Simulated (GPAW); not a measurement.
Planning a run of GPAW 26.7.0 on SnSe (P4/nmm). The input:

```python
import json
import numpy as np
from gpaw.mpi import world
from ase import Atoms
from gpaw import GPAW, PW, FermiDirac

atoms = Atoms(['Sn', 'Sn', 'Se', 'Se'],
    cell=[[4.1978472110, 0.0000000000, 0.0000000000],
      [0.0000000000, 4.1978472110, 0.0000000000],
      [0.0000000000, 0.0000000000, 10.7663293357]],
    scaled_positions=[[0.5000000000, 0.0000000000, 0.3722291100],
      [0.0000000000, 0.5000000000, 0.6277708900],
      [0.5000000000, 0.0000000000, 0.6160394900],
      [0.0000000000, 0.5000000000, 0.3839605100]],
    pbc=(True, True, True))
calc = GPAW(mode=PW(450),
    xc='LDA',
    kpts={'size': (6, 6, 2), 'gamma': True},
    occupations=FermiDirac(0.001),
    nbands=-8,
    convergence={'density': 1e-6, 'bands': -3},
    maxiter=100,
    txt='gs.txt')
atoms.calc = calc
res = {'energy': atoms.get_potential_energy()}
kpts = calc.get_ibz_k_points()
res['kpts'] = kpts
res['eigenvalues'] = [calc.get_eigenvalues(kpt=k) for k in range(len(kpts))]
res['n_electrons'] = calc.get_number_of_electrons()
calc.write('gs.gpw')

if world.rank == 0:
    with open('result.json', 'w') as f:
        json.dump(res, f, default=lambda x: x.tolist())
```

```sh
mpirun -n 4 gpaw python run.py
```

Question: How long will it take on 4 MPI ranks of Arm Neoverse V1, shared host, and how much memory?

It took 16 s; on shared hardware allow 7.9 s to 32 s. Peak host memory was 0.77 GiB.

[Paths, hosts, dates, memory and timing lines, banners, echoed tables and standing remarks are left out of the program output.]

[Logs are printed without paths, hosts, clocks, repeated set-up lines and the standing remarks that a program may print on its own settings, such as how far it seeks lower states.]

[Runs of the session that timed out or met a known fault of the program may be left out.]

[Hosts, paths, dates, database ids (printed as entryN), source tags and the programs' standing remarks are cut or masked in the printed files.]
